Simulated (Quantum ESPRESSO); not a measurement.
# Angle-resolved view of monolayer T-SnS2, part 5 of 5

Aim: the bands that angle-resolved photoemission would see on monolayer T-SnS2, and the vacuum level.

Quantum ESPRESSO 7.5; DFT, PBEsol, plane waves, ultrasoft GBRV pseudopotentials, scalar-relativistic (the session's first sound run).

So far: Relaxation; Self-consistent run; Planar potential and vacuum level; Bands by layer; With spin–orbit coupling: self-consistent run; With spin–orbit coupling: planar potential.

**8. With spin–orbit coupling**

Level of this step: DFT, PBEsol, plane waves, norm-conserving PseudoDojo pseudopotentials, with spin-orbit coupling (Quantum ESPRESSO).

The bands are solved at chosen points on the fixed potential.

bands.in

```
&control
  calculation = 'bands'
  prefix = 'pes'
  outdir = './tmp'
  pseudo_dir = './pp'
  verbosity = 'high'
/
&system
  ibrav = 0
  nat = 3
  ntyp = 2
  ecutwfc = 72.0
  ecutrho = 288.0
  occupations = 'smearing'
  nbnd = 42
  smearing = 'fd'
  degauss = 0.00147
  noncolin = .true.
  lspinorb = .true.
/
&electrons
  conv_thr = 1.8e-08
  mixing_beta = 0.3
  electron_maxstep = 120
  mixing_mode = 'local-TF'
  diago_full_acc = .true.
/
ATOMIC_SPECIES
S 32.0600 S.upf
Sn 118.7100 Sn.upf
CELL_PARAMETERS angstrom
 3.638999790 0.000000000 0.000000000
 -1.819499890 3.151464790 0.000000000
 0.000000000 0.000000000 17.933998960
ATOMIC_POSITIONS crystal
S 0.333333330 0.666666670 0.582061750
Sn 0.000000000 0.000000000 0.500000000
S 0.666666670 0.333333330 0.417938250
K_POINTS crystal
61
 0.33333333 0.33333333 0.00000000 1
 0.31666667 0.31666667 0.00000000 1
 0.30000000 0.30000000 0.00000000 1
 0.28333333 0.28333333 0.00000000 1
 0.26666667 0.26666667 0.00000000 1
 0.25000000 0.25000000 0.00000000 1
 ! [... 53 more points ...]
 0.34166667 0.31666667 0.00000000 1
 0.33333333 0.33333333 0.00000000 1
```

The run is started by

```bash
$ OMP_NUM_THREADS=1 mpirun -n 4 pw.x -nk 4 -in bands.in > bands.out
```

Output:

```text
[banner, memory and clock lines left out]
Program PWSCF v.7.5 starts

          URL

     Atomic positions and unit cell read from directory:
     ./tmp/pes.save/

     Message from routine setup:
     using ibrav=0 with symmetry is DISCOURAGED, use correct ibrav instead

     G-vector sticks info

     bravais-lattice index     =            0
     lattice parameter (alat)  =       6.8767  a.u.
     unit-cell volume          =    1387.9321 (a.u.)^3
     number of atoms/cell      =            3
     number of atomic types    =            2
     number of electrons       =        26.00
     number of Kohn-Sham states=           42
     kinetic-energy cutoff     =      72.0000  Ry
     charge density cutoff     =     288.0000  Ry
     Exchange-correlation= PBESOL
                           (   1   4  10   8   0   0   0)
     Non magnetic calculation with spin-orbit

     celldm(1)=   6.876713  celldm(2)=   0.000000  celldm(3)=   0.000000
     celldm(4)=   0.000000  celldm(5)=   0.000000  celldm(6)=   0.000000

     crystal axes: (cart. coord. in units of alat)
               a(1) = (   1.000000   0.000000   0.000000 )
               a(2) = (  -0.500000   0.866025   0.000000 )
               a(3) = (   0.000000   0.000000   4.928277 )

     reciprocal axes: (cart. coord. in units 2 pi/alat)
               b(1) = (  1.000000  0.577351 -0.000000 )
               b(2) = (  0.000000  1.154701  0.000000 )
               b(3) = (  0.000000 -0.000000  0.202911 )

     PseudoPot. # 1 for S  read from file:
     ./pp/S.upf
     Pseudo is Norm-conserving + core correction, Zval =  6.0
     Generated using ONCVPSP code by D. R. Hamann
     Using radial grid of 1146 points, 10 beta functions with:
                l(1) =   0
                l(2) =   0
                l(3) =   1
                l(4) =   1
                l(5) =   1
                l(6) =   1
                l(7) =   2
                l(8) =   2
                l(9) =   2
               l(10) =   2

     PseudoPot. # 2 for Sn read from file:
     ./pp/Sn.upf
     Pseudo is Norm-conserving + core correction, Zval = 14.0
     Generated using ONCVPSP code by D. R. Hamann
     Using radial grid of 1648 points, 10 beta functions with:
                l(1) =   0
                l(2) =   0
                l(3) =   1
                l(4) =   1
                l(5) =   1
                l(6) =   1
                l(7) =   2
                l(8) =   2
                l(9) =   2
               l(10) =   2

     atomic species   valence    mass     pseudopotential
     S                 6.00    32.06000     S ( 1.00)
     Sn               14.00   118.71000     Sn( 1.00)

     12 Sym. Ops., with inversion, found

                                    s                        frac. trans.

      isym =  1     identity

 cryst.   s( 1) = (     1          0          0      )
                  (     0          1          0      )
                  (     0          0          1      )

 cart.    s( 1) = (  1.0000000 -0.0000000  0.0000000 )
                  (  0.0000000  1.0000000  0.0000000 )
                  (  0.0000000  0.0000000  1.0000000 )

      isym =  2     180 deg rotation - cart. axis [1,0,0]

 cryst.   s( 2) = (     1          0          0      )
                  (    -1         -1          0      )
                  (     0          0         -1      )

 cart.    s( 2) = (  1.0000000 -0.0000000  0.0000000 )
                  (  0.0000000 -1.0000000  0.0000000 )
                  (  0.0000000  0.0000000 -1.0000000 )

      isym =  3     120 deg rotation - cryst. axis [0,0,1]

 cryst.   s( 3) = (     0          1          0      )
                  (    -1         -1          0      )
                  (     0          0          1      )

 cart.    s( 3) = ( -0.5000000 -0.8660258  0.0000000 )
                  (  0.8660250 -0.5000000  0.0000000 )
                  (  0.0000000  0.0000000  1.0000000 )

      isym =  4     120 deg rotation - cryst. axis [0,0,-1]

 cryst.   s( 4) = (    -1         -1          0      )
                  (     1          0          0      )
                  (     0          0          1      )

 cart.    s( 4) = ( -0.5000000  0.8660258  0.0000000 )
                  ( -0.8660250 -0.5000000  0.0000000 )
                  (  0.0000000  0.0000000  1.0000000 )

      isym =  5     180 deg rotation - cryst. axis [0,1,0]

 cryst.   s( 5) = (    -1         -1          0      )
[...]
cart.    s( 5) = ( -0.5000000 -0.8660258  0.0000000 )
[...]
isym =  6     180 deg rotation - cryst. axis [1,1,0]

 cryst.   s( 6) = (     0          1          0      )
[...]
cart.    s( 6) = ( -0.5000000  0.8660258  0.0000000 )
[...]
isym =  7     inversion

 cryst.   s( 7) = (    -1          0          0      )
[...]
cart.    s( 7) = ( -1.0000000  0.0000000  0.0000000 )
[...]
isym =  8     inv. 180 deg rotation - cart. axis [1,0,0]

 cryst.   s( 8) = (    -1          0          0      )
[...]
cart.    s( 8) = ( -1.0000000  0.0000000  0.0000000 )
[...]
isym =  9     inv. 120 deg rotation - cryst. axis [0,0,1]

 cryst.   s( 9) = (     0         -1          0      )
[...]
cart.    s( 9) = (  0.5000000  0.8660258  0.0000000 )
[...]
isym = 10     inv. 120 deg rotation - cryst. axis [0,0,-1]

 cryst.   s(10) = (     1          1          0      )
[...]
cart.    s(10) = (  0.5000000 -0.8660258  0.0000000 )
[...]
isym = 11     inv. 180 deg rotation - cryst. axis [0,1,0]

 cryst.   s(11) = (     1          1          0      )
                  (     0         -1          0      )
                  (     0          0          1      )

 cart.    s(11) = (  0.5000000  0.8660258  0.0000000 )
                  (  0.8660250 -0.5000000  0.0000000 )
                  (  0.0000000  0.0000000  1.0000000 )

      isym = 12     inv. 180 deg rotation - cryst. axis [1,1,0]

 cryst.   s(12) = (     0         -1          0      )
                  (    -1          0          0      )
                  (     0          0          1      )

 cart.    s(12) = (  0.5000000 -0.8660258  0.0000000 )
                  ( -0.8660250 -0.5000000  0.0000000 )
                  (  0.0000000  0.0000000  1.0000000 )

   Cartesian axes

     site n.     atom                  positions (alat units)
         1        S      tau(   1) = (  -0.0000000   0.5773500   2.8685615  )
         2        Sn     tau(   2) = (   0.0000000   0.0000000   2.4641385  )
         3        S      tau(   3) = (   0.5000000   0.2886750   2.0597155  )

[...]
k(    4) = (   0.2833333   0.4907480   0.0000000), wk =   0.0163934
        k(    5) = (   0.2666667   0.4618804   0.0000000), wk =   0.0163934
        k(    6) = (   0.2500000   0.4330129   0.0000000), wk =   0.0163934
        k(    7) = (   0.2333333   0.4041454   0.0000000), wk =   0.0163934
        k(    8) = (   0.2166667   0.3752779   0.0000000), wk =   0.0163934
        k(    9) = (   0.2000000   0.3464103   0.0000000), wk =   0.0163934
        k(   10) = (   0.1833333   0.3175428   0.0000000), wk =   0.0163934
        k(   11) = (   0.1666667   0.2886753   0.0000000), wk =   0.0163934
        k(   12) = (   0.1500000   0.2598077   0.0000000), wk =   0.0163934
        k(   13) = (   0.1333333   0.2309402   0.0000000), wk =   0.0163934
        k(   14) = (   0.1166667   0.2020727   0.0000000), wk =   0.0163934
        k(   15) = (   0.1000000   0.1732052   0.0000000), wk =   0.0163934
        k(   16) = (   0.0833333   0.1443376   0.0000000), wk =   0.0163934
[...]
cryst. coord.
[...]
k(   54) = (   0.3916667   0.2166667   0.0000000), wk =   0.0163934
        k(   55) = (   0.3833333   0.2333333   0.0000000), wk =   0.0163934
        k(   56) = (   0.3750000   0.2500000   0.0000000), wk =   0.0163934
        k(   57) = (   0.3666667   0.2666667   0.0000000), wk =   0.0163934
        k(   58) = (   0.3583333   0.2833333   0.0000000), wk =   0.0163934
        k(   59) = (   0.3500000   0.3000000   0.0000000), wk =   0.0163934
        k(   60) = (   0.3416667   0.3166667   0.0000000), wk =   0.0163934
        k(   61) = (   0.3333333   0.3333333   0.0000000), wk =   0.0163934

     Dense  grid:   114489 G-vectors     FFT dimensions: (  40,  40, 192)

     Dynamical RAM for                 wfc:      18.35 MB

     Dynamical RAM for     wfc (w. buffer):      18.35 MB

     Dynamical RAM for           str. fact:       3.49 MB

     Dynamical RAM for           local pot:       0.00 MB

     Dynamical RAM for          nlocal pot:      22.29 MB

     Dynamical RAM for                qrad:       7.14 MB

     Dynamical RAM for          rho,v,vnew:      49.09 MB

     Dynamical RAM for           G-vectors:       7.42 MB

     Dynamical RAM for          h,s,v(r/c):       0.32 MB

     Dynamical RAM for          <psi|beta>:       0.13 MB

     Dynamical RAM for                 psi:      36.71 MB

     Dynamical RAM for                hpsi:      36.71 MB

     Dynamical RAM for      wfcinit/wfcrot:      27.57 MB

     The potential is recalculated from file :
     ./tmp/pes.save/charge-density

     Starting wfcs are   34 randomized atomic wfcs +    8 random wfcs

     Band Structure Calculation
     Davidson diagonalization with overlap

     Computing kpt #:     1  of    16 on this pool

     Computing kpt #:     2  of    16 on this pool

     Computing kpt #:     3  of    16 on this pool

     Computing kpt #:     4  of    16 on this pool

     Computing kpt #:     5  of    16 on this pool

     Computing kpt #:     6  of    16 on this pool

     Computing kpt #:     7  of    16 on this pool

     Computing kpt #:     8  of    16 on this pool

     Computing kpt #:     9  of    16 on this pool

     Computing kpt #:    10  of    16 on this pool

     Computing kpt #:    11  of    16 on this pool

     Computing kpt #:    12  of    16 on this pool

     Computing kpt #:    13  of    16 on this pool

     Computing kpt #:    14  of    16 on this pool

     Computing kpt #:    15  of    16 on this pool

     Computing kpt #:    16  of    16 on this pool

     ethr =  6.92E-11,  avg # of iterations = 49.5

     End of band structure calculation

          k = 0.3333 0.5774 0.0000 ( 14271 PWs)   bands (ev):

   -23.7012 -23.7012 -23.6912 -23.6912 -22.6871 -22.6871 -22.6782 -22.6782
   -22.6151 -22.6151 -13.5283 -13.5283 -13.5093 -13.5093  -9.4466  -9.4466
    -6.1400  -6.1400  -6.0443  -6.0443  -5.6586  -5.6586  -3.0873  -3.0873
    -3.0773  -3.0773   0.3055   0.3055   3.6155   3.6155   3.8218   3.8218
     5.1997   5.1997   6.1581   6.1581   6.7836   6.7836   6.7954   6.7954
     7.0796   7.0796

          k = 0.3167 0.5485 0.0000 ( 14269 PWs)   bands (ev):

   -23.7016 -23.7016 -23.6908 -23.6908 -22.6886 -22.6886 -22.6767 -22.6767
   -22.6151 -22.6151 -13.6040 -13.6040 -13.4517 -13.4517  -9.4317  -9.4317
    -6.1766  -6.1766  -6.0451  -6.0451  -5.5801  -5.5801  -3.1604  -3.1604
    -3.0064  -3.0064   0.3044   0.3044   3.5873   3.5873   3.8409   3.8409
     5.1597   5.1597   6.0746   6.0746   6.6232   6.6232   6.9428   6.9428
     7.1011   7.1011

          k = 0.3000 0.5196 0.0000 ( 14297 PWs)   bands (ev):

   -23.7026 -23.7026 -23.6900 -23.6900 -22.6914 -22.6914 -22.6738 -22.6738
   -22.6150 -22.6150 -13.7156 -13.7156 -13.3972 -13.3972  -9.3831  -9.3831
    -6.2671  -6.2671  -5.9977  -5.9977  -5.4146  -5.4146  -3.2450  -3.2450
    -2.9291  -2.9291   0.3060   0.3060   3.5126   3.5126   3.8909   3.8909
     5.0631   5.0631   5.9361   5.9361   6.4094   6.4094   6.9869   6.9869
     7.1446   7.1446

          k = 0.2833 0.4907 0.0000 ( 14275 PWs)   bands (ev):

   -23.7038 -23.7038 -23.6890 -23.6890 -22.6941 -22.6941 -22.6709 -22.6709
[...]
7.1731   7.1731

          k = 0.2667 0.4619 0.0000 ( 14289 PWs)   bands (ev):

[...]
7.1241   7.1241

          k = 0.2500 0.4330 0.0000 ( 14293 PWs)   bands (ev):

[...]
6.9535   6.9535

          k = 0.2333 0.4041 0.0000 ( 14295 PWs)   bands (ev):

[...]
6.7062   6.7062

          k = 0.2167 0.3753 0.0000 ( 14315 PWs)   bands (ev):

[...]
6.4355   6.4355

          k = 0.2000 0.3464 0.0000 ( 14339 PWs)   bands (ev):

[...]
6.1671   6.1671

          k = 0.1833 0.3175 0.0000 ( 14323 PWs)   bands (ev):

[...]
5.9213   5.9213

          k = 0.1667 0.2887 0.0000 ( 14325 PWs)   bands (ev):

[...]
5.9565   5.9565

          k = 0.1500 0.2598 0.0000 ( 14309 PWs)   bands (ev):

[...]
6.0524   6.0524

          k = 0.1333 0.2309 0.0000 ( 14335 PWs)   bands (ev):

[...]
5.9955   5.9955

          k = 0.1167 0.2021 0.0000 ( 14339 PWs)   bands (ev):

[...]
5.8243   5.8243

          k = 0.1000 0.1732 0.0000 ( 14329 PWs)   bands (ev):

[...]
5.6548   5.6548

          k = 0.0833 0.1443 0.0000 ( 14325 PWs)   bands (ev):

[...]
5.7135   5.7135

[...]
k = 0.3917 0.4763 0.0000 ( 14294 PWs)   bands (ev):

[...]
7.3836   7.3836

          k = 0.3833 0.4907 0.0000 ( 14290 PWs)   bands (ev):

[...]
7.2718   7.2718

          k = 0.3750 0.5052 0.0000 ( 14282 PWs)   bands (ev):

[...]
7.2112   7.2112

          k = 0.3667 0.5196 0.0000 ( 14276 PWs)   bands (ev):

[...]
7.1739   7.1739

          k = 0.3583 0.5340 0.0000 ( 14254 PWs)   bands (ev):

[...]
7.1381   7.1381

          k = 0.3500 0.5485 0.0000 ( 14257 PWs)   bands (ev):

[...]
7.1072   7.1072

          k = 0.3417 0.5629 0.0000 ( 14275 PWs)   bands (ev):

[...]
-6.1470  -6.1470  -6.0499  -6.0499  -5.6357  -5.6357  -3.1179  -3.1179
    -3.0471  -3.0471   0.3046   0.3046   3.6102   3.6102   3.8246   3.8246
     5.1874   5.1874   6.1201   6.1201   6.7422   6.7422   6.8565   6.8565
     7.0866   7.0866

          k = 0.3333 0.5774 0.0000 ( 14271 PWs)   bands (ev):

   -23.7012 -23.7012 -23.6912 -23.6912 -22.6871 -22.6871 -22.6782 -22.6782
   -22.6151 -22.6151 -13.5283 -13.5283 -13.5093 -13.5093  -9.4466  -9.4466
    -6.1400  -6.1400  -6.0443  -6.0443  -5.6586  -5.6586  -3.0873  -3.0873
    -3.0773  -3.0773   0.3055   0.3055   3.6155   3.6155   3.8218   3.8218
     5.1997   5.1997   6.1581   6.1581   6.7836   6.7836   6.7954   6.7954
     7.0796   7.0796

     XML data file, pseudopotentials, collected wavefunctions

                                        0.00s GPU  (     762 calls)
```

Run time: 3.2 min. Hardware: 4 MPI ranks of AMD EPYC 7R13 (Zen 3), shared host.

This step gave:

```
gap on the path              : 1.534 eV
least direct gap on the path : 1.812 eV
valence top on path          : 0.0052 eV
```

Electronic bands along the path, in eV, zero at the valence-band maximum; v1 is the highest filled band, c1 the lowest empty one:

| point | v4 | v3 | v2 | v1 | c1 | c2 |
| --- | --- | --- | --- | --- | --- | --- |
| K | -0.69 | -0.69 | -0.68 | -0.68 | 2.70 | 2.70 |
| halfway | -0.86 | -0.86 | -0.35 | -0.35 | 2.95 | 2.95 |
| Γ | -0.12 | -0.12 | -0.07 | -0.07 | 2.50 | 2.50 |
| halfway | -0.64 | -0.64 | -0.07 | -0.07 | 2.60 | 2.60 |
| M | -0.54 | -0.54 | -0.27 | -0.27 | 1.54 | 1.54 |
| halfway | -0.77 | -0.77 | -0.50 | -0.50 | 2.35 | 2.35 |
| K | -0.69 | -0.69 | -0.68 | -0.68 | 2.70 | 2.70 |

The path shows an indirect gap of 1.54 eV (valence top between Γ and M, conduction bottom at M). The least direct gap is 1.81 eV.

**9. Summary of results**

```json
{
  "ionisation potential": "6.75 eV",
  "electron affinity (Kohn–Sham)": "5.21 eV"
}
```

In words: The valence top of monolayer T-SnS2 lies 6.75 eV below the vacuum and the lowest empty level 5.21 eV without spin–orbit coupling (6.75 and 5.21 eV with it). The gap on the path is indirect, from a point between Γ and M to M; with spin–orbit coupling it is indirect, from a point between Γ and M to M, 1.53 eV. The in-plane lattice is the parent's, not this functional's own, and band edges are sensitive to such strain. The affinity uses the Kohn–Sham gap, which is too small, so the true affinity is lower and the true ionisation potential usually higher.

[Logs are printed without paths, hosts, clocks, repeated set-up lines and the standing remarks that a program may print on its own settings, such as how far it seeks lower states.]

[Hosts, paths, dates, database ids (printed as entryN), source tags and the programs' standing remarks are cut or masked in the printed files.]

[Maps of the electrostatic potential energy from the unnamed code leave out the sawtooth potential of an applied field or a dipole correction, so their vacuum need not be flat; work functions include it.]
